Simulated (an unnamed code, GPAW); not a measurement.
**FeF3: the g tensor from first principles**

What g values does FeF3 have, along which axes, and how far do they hang on the level of theory?

Program: the unnamed code. Level of theory: DFT, PBE+U, plane-wave PAW, PAW set soft_1, collinear spin, scalar-relativistic. Results are calculated unless marked as measured.

### 1. The starting structure

It takes space group Fd-3m (No. 227, cubic). Conventional cell: a = 10.325 Å, b = 10.325 Å, c = 10.325 Å, α = 90.00°, β = 90.00°, γ = 90.00°. Fe has 6 F at 1.93 Å nearest. F has 2 Fe at 1.93 Å nearest. Farther neighbours and most contacts between anions are not listed.

Structure file:

```cif
data_structure
_symmetry_space_group_name_H-M 'Fd-3m:1'
_symmetry_Int_Tables_number 227
_cell_length_a 10.3250
_cell_length_b 10.3250
_cell_length_c 10.3250
_cell_angle_alpha 90.000
_cell_angle_beta 90.000
_cell_angle_gamma 90.000
_cell_volume 1100.70
loop_
_atom_site_label
_atom_site_type_symbol
_atom_site_symmetry_multiplicity
_atom_site_Wyckoff_symbol
_atom_site_fract_x
_atom_site_fract_y
_atom_site_fract_z
_atom_site_occupancy
Fe1 Fe 16 d 0.37500 0.62500 0.37500 1
F1 F 48 f 0.25000 0.75000 0.06460 1
```

The structure is an entry of the Crystallography Open Database.

The 4 Fe moments of the cell that is run start parallel. In a paramagnet exchange averages the ions' tensors into one line, which the cell's tensor stands for; it tells nothing where the spins pair up instead.

### 2. The main run

One collinear run gives the spin density; a second pass then couples the two spin channels by spin-orbit coupling for several directions of the moment, which gives orbital moments and direction energies. U = 4 eV on Fe (orthogonalised atomic projectors) is meant to offset the tendency of semilocal functionals to spread the spin.

Contents of input.yaml:

```yaml
crystal:
  lattice:
    - [0.0, 5.1625, 5.1625]
    - [5.1625, 0.0, 5.1625]
    - [5.1625, 5.1625, 0.0]
  atoms:
    - { symbol: Fe, position: [0.125, 0.625, 0.125], spin: 5.0 }
    - { symbol: Fe, position: [0.125, 0.125, 0.625], spin: 5.0 }
    - { symbol: Fe, position: [0.625, 0.125, 0.125], spin: 5.0 }
    - { symbol: Fe, position: [0.125, 0.125, 0.125], spin: 5.0 }
    - { symbol: F, position: [0.0646, 0.0646, 0.4354] }
    - { symbol: F, position: [0.8146, 0.1854, 0.1854] }
    - { symbol: F, position: [0.4354, 0.4354, 0.0646] }
    - { symbol: F, position: [0.1854, 0.8146, 0.8146] }
    - { symbol: F, position: [0.8146, 0.8146, 0.1854] }
    - { symbol: F, position: [0.0646, 0.4354, 0.0646] }
    - { symbol: F, position: [0.1854, 0.1854, 0.8146] }
    - { symbol: F, position: [0.4354, 0.0646, 0.4354] }
    - { symbol: F, position: [0.8146, 0.1854, 0.8146] }
    - { symbol: F, position: [0.4354, 0.0646, 0.0646] }
    - { symbol: F, position: [0.1854, 0.8146, 0.1854] }
    - { symbol: F, position: [0.0646, 0.4354, 0.4354] }
magnetization:
  spin_polarized: true
kpoints:
  mp_grid: { grid: [3, 3, 3] }
scf:
  lower_state_search: "off"
  occupations: { method: fermi_dirac, width: 0.01 }
hamiltonian:
  xc: pbe
  hubbard:
    sites: [{ species: Fe, l: d, u_eff: 4 }]
    projectors: ortho-atomic
  pseudopotentials: { kind: paw, paw: { folder: soft_1 } }
output:
  forces: true
  eigenstates:
    nscf_kmesh: { grid: [3, 3, 3] }
    top_band: c103
    magnetocrystalline_anisotropy:
      directions: [[1, 0, 0], [0, 1, 0], [0, 0, 1], [1, 1, 0], [1, 0, 1], [0, 1, 1]]
# [... lines on directions and stored grids left out ...]
```

Command:

```console
> dft run input.yaml --threads 4 --pin off --max-ram 9216MiB --backend cpu --events-out ev --progress --plain --runs-dir out
```

Numbers of over 12 decimals in the logs are rounded to 6 here.

Output:

```text
Engine: dft, aarch64-unknown-linux-gnu
Pseudopotentials: kind: paw
Pseudopotential: Fe, paw, valence charge 16, recommended cutoff 420 eV (normal), soft_1/Fe.paw
Pseudopotential: F, paw, valence charge 7, recommended cutoff 420 eV (normal), soft_1/F.paw
Functional definition: PBE
  parameter kappa = 0.804
  parameter beta = 0.066725
  exchange = pbe_x(kappa = kappa, mu = beta*pi^2/3)
  correlation = pbe_c(beta = beta)
Crystal: 16 atoms, lattice volume = 275.176 Å³
Basis set: ecut = 420 eV, 5329 PW (Γ), exchange–correlation on 100×100×100 points (8 copies of the dense FFT grid, shifted against one another)
Bands: 101, of which v1, the nominal top of the filled ones, is band 74 counted from 1 (73 counted from 0)
Symmetry: 48 space group operations
Space group: Fd-3m (ITA 227), of the structure as read, at distance tolerance 6.5e-5 Å
Magnetic group: BNS 227.128 (UNI 1630), of the structure as read, at distance tolerance 6.5e-5 Å
k-points: 4 of 27
Non-local potential: Fe, projectors of the file, l = 0: 3, l = 1: 2, l = 2: 3, l = 3: 1
Non-local potential: F, projectors of the file, l = 0: 2, l = 1: 2, l = 2: 1
PAW form: soft (Blöchl's): semilocal exchange-correlation on the pseudo side does not see the compensation charge
PAW one-centre angular grid: Fe, 590 points (default); XC on 64 Gauss nodes
PAW one-centre angular grid: F, 110 points (default); XC on 64 Gauss nodes
Initial density: superposition of atomic densities (chi_scale 0.1, normalization cell, long waves kept (reshape's long-wave potential 0.39 eV rms))
Starting moments: Σ|m| = 20 μB on 4 of 16 sites
Initial wavefunctions: pseudopotential atomic-orbital guess
Functional: x = pbe(κ = 0.804, μ = 0.219515), c = pbe(β = 0.066725)
SCF iter   1: F=—  HF=-27647.713119 eV  |F-HF|=—  |Δ(HF+E_count)|=         —  Δρ=4.03e-1 (↑9.89e-2 ↓4.03e-1)  dr2=5.91e2  dr2_m=8.07e1  M=7.113 μB ∫|m|=7.167 μB  β_m=0.30  ethr=3.10e-3  ⟨swp⟩=6.0  Hψ=3108  notcnv=0  defer=13
preconditioner: auto → none  [metal: Δε(μ)=0.033 eV  Ē_g=15.369 eV  σ=0.010 eV  W_gap=0.47  n_scr=64 (ndim 8)  ℏωp=24.1 eV  f_vac=0.370  D(μ)=69.26/eV (n_scr^D=1410)  sad-step TF]
SCF iter   2: F=—  HF=-27627.776567 eV  |F-HF|=—  |Δ(HF+E_count)|=    1.99e1  Δρ=1.14e-1 (↑7.42e-2 ↓1.14e-1)  dr2=4.93e1  dr2_m=5.09e0  M=20.000 μB ∫|m|=20.001 μB  β_m=1.00  ethr=3.10e-3  ⟨swp⟩=4.0  Hψ=2256  notcnv=0  defer=99
preconditioner: auto → Resta (q_TF=auto, 2.460 Å⁻¹)  ε∞=3.0  [insulator: Δε(μ)=2.043 eV  Ē_g=17.071 eV  σ=0.010 eV  W_gap=1.00  n_scr=64 (ndim 8)  ℏωp=24.1 eV  f_vac=0.353  D(μ)=0.00/eV (n_scr^D=0)  ε∞_Penn≈3.0]
spin=Collinear: Resta preconditioning applied to the charge; magnetization (m = ρ↑ − ρ↓) channel mixes plain (no charge-response kernel on spin).
SCF iter   3: F=—  HF=-27616.601719 eV  |F-HF|=—  |Δ(HF+E_count)|=    1.12e1  Δρ=4.83e-2 (↑4.57e-2 ↓4.83e-2)  dr2=1.62e1  dr2_m=5.83e-2  M=20.000 μB ∫|m|=20.008 μB  β_m=1.00  ethr=3.10e-3  ⟨swp⟩=3.0  Hψ=1726  notcnv=0  defer=107
SCF iter   4: F=—  HF=-27615.302191 eV  |F-HF|=—  |Δ(HF+E_count)|=    1.30e0  Δρ=1.28e-2 (↑1.10e-2 ↓1.28e-2)  dr2=3.87e-1  dr2_m=1.33e-1  M=20.000 μB ∫|m|=20.006 μB  β_m=0.30  ethr=3.10e-3  ⟨swp⟩=3.0  Hψ=1847  notcnv=0  defer=109
Mixer restart at iter 4: flushing history
spin-set hold released at iteration 4 (site moments contracting): the magnetisation degrees of freedom join the quasi-Newton model from the next iteration; the mixer history was flushed
SCF iter   5: F=—  HF=-27616.470064 eV  |F-HF|=—  |Δ(HF+E_count)|=    1.17e0  Δρ=9.13e-3 (↑8.32e-3 ↓9.13e-3)  dr2=2.89e-1  dr2_m=6.40e-2  M=20.000 μB ∫|m|=20.009 μB  β_m=0.65  ethr=2.61e-4  ⟨swp⟩=2.0  Hψ=953  notcnv=0  defer=109
SCF iter   6: F=—  HF=-27617.716490 eV  |F-HF|=—  |Δ(HF+E_count)|=    1.25e0  Δρ=7.00e-3 (↑4.42e-3 ↓7.00e-3)  dr2=2.36e-1  dr2_m=7.01e-3  M=20.000 μB ∫|m|=20.018 μB  β_m=0.52  ethr=1.96e-4  ⟨swp⟩=3.0  Hψ=1496  notcnv=0  defer=109
SCF iter   7: F=—  HF=-27617.659859 eV  |F-HF|=—  |Δ(HF+E_count)|=   5.66e-2  Δρ=9.87e-4 (↑8.47e-4 ↓9.87e-4)  dr2=3.05e-3  dr2_m=1.64e-3  M=20.000 μB ∫|m|=20.021 μB  β_m=0.66  ethr=1.60e-4  ⟨swp⟩=2.9  Hψ=1392  notcnv=0  defer=106
SCF iter   8: F=—  HF=-27617.664585 eV  |F-HF|=—  |Δ(HF+E_count)|=   4.73e-3  Δρ=2.76e-4 (↑1.83e-4 ↓2.76e-4)  dr2=8.07e-4  dr2_m=5.75e-5  M=20.000 μB ∫|m|=20.021 μB  β_m=0.83  ethr=2.06e-6  ⟨swp⟩=2.9  Hψ=1511  notcnv=0  defer=106
SCF iter   9: F=—  HF=-27617.664465 eV  |F-HF|=—  |Δ(HF+E_count)|=   1.21e-4  Δρ=2.28e-4 (↑1.46e-4 ↓2.28e-4)  dr2=3.98e-4  dr2_m=2.58e-5  M=20.000 μB ∫|m|=20.021 μB  β_m=0.92  ethr=5.45e-7  ⟨swp⟩=2.6  Hψ=1508  notcnv=0  defer=106
SCF iter  10: F=—  HF=-27617.664212 eV  |F-HF|=—  |Δ(HF+E_count)|=   2.52e-4  Δρ=1.20e-4 (↑1.20e-4 ↓9.37e-5)  dr2=6.86e-5  dr2_m=7.51e-7  M=20.000 μB ∫|m|=20.022 μB  β_m=0.79  ethr=2.69e-7  ⟨swp⟩=2.5  Hψ=1386  notcnv=0  defer=106
SCF iter  11: F=—  HF=-27617.663863 eV  |F-HF|=—  |Δ(HF+E_count)|=   3.50e-4  Δρ=5.00e-5 (↑1.51e-5 ↓5.00e-5)  dr2=7.34e-6  dr2_m=1.48e-6  M=20.000 μB ∫|m|=20.022 μB  β_m=0.90  ethr=4.63e-8  ⟨swp⟩=2.0  Hψ=1310  notcnv=0  defer=106
iter 12 met the thresholds in force, and the SCF goes on: an eigenvalue changes by 1.39 meV, over its tolerance of 0.50 meV (output.eigenvalues, Limitations)
SCF iter  12: F=-27617.663846 eV  HF=-27617.663847 eV  |F-HF|=3.38e-7  |Δ(HF+E_count)|=   1.61e-5  Δρ=3.53e-6 (↑3.37e-6 ↓3.53e-6)  dr2=6.28e-8  dr2_m=8.57e-9  M=20.000 μB ∫|m|=20.022 μB  β_m=0.95  ethr=6.76e-11  ⟨swp⟩=15.9  Hψ=6578  notcnv=0
iter 13 met the thresholds in force, and the SCF goes on: an eigenvalue changes by 0.06 meV, over its tolerance of 0.05 meV (output.eigenvalues, Limitations)
SCF iter  13: F=-27617.663846 eV  HF=-27617.663846 eV  |F-HF|=2.17e-8  |Δ(HF+E_count)|=   3.00e-7  Δρ=6.23e-7 (↑4.56e-7 ↓6.23e-7)  dr2=2.83e-9  dr2_m=1.12e-10  M=20.000 μB ∫|m|=20.022 μB  β_m=1.00  ethr=4.24e-11  ⟨swp⟩=7.9  Hψ=4746  notcnv=0
Mixer restart at iter 13: flushing history
SCF iter  14: F=-27617.663846 eV  HF=-27617.663846 eV  |F-HF|=6.84e-9  |Δ(HF+E_count)|=   1.84e-8  Δρ=1.14e-6 (↑5.84e-7 ↓1.14e-6)  dr2=6.55e-9  dr2_m=2.40e-10  M=20.000 μB ∫|m|=20.022 μB  ethr=1.91e-12  ⟨swp⟩=6.4  Hψ=4381  notcnv=0
SCF 1 converged in 14 iterations: F = -27617.663846 eV  dr2 = 6.55e-9
  greatest PAW one-centre occupation: 1.001 electrons in one spin orbital (limit 2), on the Fe atom at site 2 (counted from 0), in its partial waves of l = 1
NSCF: frozen V_eff on 4 k-points
Magnetocrystalline anisotropy: 0 of 4 k-points coupled
Magnetocrystalline anisotropy: 4 of 4 k-points coupled
WARN: output.eigenstates.magnetocrystalline_anisotropy: its error can be most of it. The directions' energies differ by 2.53e-6 eV, and taking the induced magnetisation to first order in the spin–orbit coupling leaves an estimated error of 4.13e-6 eV. Compare self-consistent runs with magnetization.spin_orbit
WARN: The output density's exchange-correlation potential varies sharply where the density is thin. Do not read a vacuum level from v_tot or v_xc, or from such a field of the output density. On a cell that repeats whose density bears no net charge and no dipole along the vacuum's axis use v_es (v_loc + v_h of the components); under efield.dipole_correction with no amplitude use v_es + v_field, which holds any externa [...]
SCF converged after 14 iterations
an eigenvalue changed by more than its tolerance at an iteration that met the thresholds in force, so the SCF went on 2 times, its first undamped step at iteration 13: the last check found none over its tolerance
Magnetization: 20.0000 μB (84.0000 up, 64.0000 down)
Absolute magnetization: 20.0216 μB (∫|ρ↑−ρ↓|, with the PAW one-centre terms)
Spin contamination: 0.0093 ħ² per cell (⟨S²⟩ above its minimum at these occupations)
Per-site moments (μB) at R_I (Å): [(4.044828, 0.795638), (4.044828, 0.795638), (4.044828, 0.795638), (4.044828, 0.795638), (0.173493, 0.795638), (0.173493, 0.795638), (0.173493, 0.795638), (0.173493, 0.795638), (0.173493, 0.795638), (0.173493, 0.795638), (0.173493, 0.795638), (0.173493, 0.795638), (0.173493, 0.795638), (0.173493, 0.795638), (0.173493, 0.795638), (0.173493, 0.795638)]
Free energy (F): -27617.663846 eV
Harris-Foulkes:  -27617.663846 eV  (|F-HF|=6.84e-9)
Internal energy: -27617.663846 eV  (E = F + TS)
E sigma→0 (E₀):  -27617.663846 eV
Fermi energy:    1.199992 eV
[...]
--- Forces (eV/Å), atoms counted from 1 ---
  atom   1  Fe     0.00000000    -0.00000000     0.00000000
  atom   2  Fe     0.00000000    -0.00000000    -0.00000000
  atom   3  Fe     0.00000000    -0.00000000    -0.00000000
  atom   4  Fe     0.00000000    -0.00000000     0.00000000
  atom   5  F     -0.00000000    -0.00000000    -0.44485584
  atom   6  F      0.44485584     0.00000000    -0.00000000
  atom   7  F      0.00000000    -0.00000000     0.44485584
  atom   8  F     -0.44485584    -0.00000000    -0.00000000
  atom   9  F      0.00000000     0.00000000    -0.44485584
  atom  10  F      0.00000000    -0.44485584    -0.00000000
  atom  11  F     -0.00000000     0.00000000     0.44485584
  atom  12  F     -0.00000000     0.44485584    -0.00000000
  atom  13  F      0.00000000    -0.44485584     0.00000000
  atom  14  F     -0.44485584     0.00000000     0.00000000
  atom  15  F      0.00000000     0.44485584     0.00000000
  atom  16  F      0.44485584     0.00000000     0.00000000
  max |Σ_I F_I| component: 5.00e-16 eV/Å
--- Band table (eV; the first three rows and the last of 8) ---
[...]
Occupation matrices written to <dir>
```

It took 64 s on 4 threads of Arm Neoverse V2, shared host; peak memory 1.2 GiB.

The cell carries 20.00 μB, S = 5/2 on each ion. Fe (atom 4) has 6 F at 1.93 Å round it and 4.04 μB in its sphere.

From the anisotropy table, summed over the spheres:

```csv
direction,energy (meV),orbital moment (μB),on atom 4 (μB)
[1 0 0],0.0000,0.0589,0.0110
[0 1 0],0.0000,0.0589,0.0110
[0 0 1],0.0000,0.0589,0.0110
[1 1 0],0.0025,0.0589,0.0110
[1 0 1],0.0025,0.0589,0.0110
[0 1 1],0.0025,0.0589,0.0110
```

With g(n) = 2.0023 + L(n)/S, L and S summed over the cell's ions (S = 10), fitted to a symmetric tensor and averaged over the point group, the principal values are:

g = 2.0082, isotropic.

The direction energies per ion, fitted to a tensor and divided by S(S − 1/2), give D = 0.

The cell carries a net spin moment of 20.00 μB and an absolute one of 20.02 μB.

[end of part 1 of 2]

[Logs are printed without paths, hosts, clocks, repeated set-up lines and the standing remarks that a program may print on its own settings, such as how far it seeks lower states.]

[Hosts, paths, dates, database ids (printed as entryN), source tags and the programs' standing remarks are cut or masked in the printed files.]
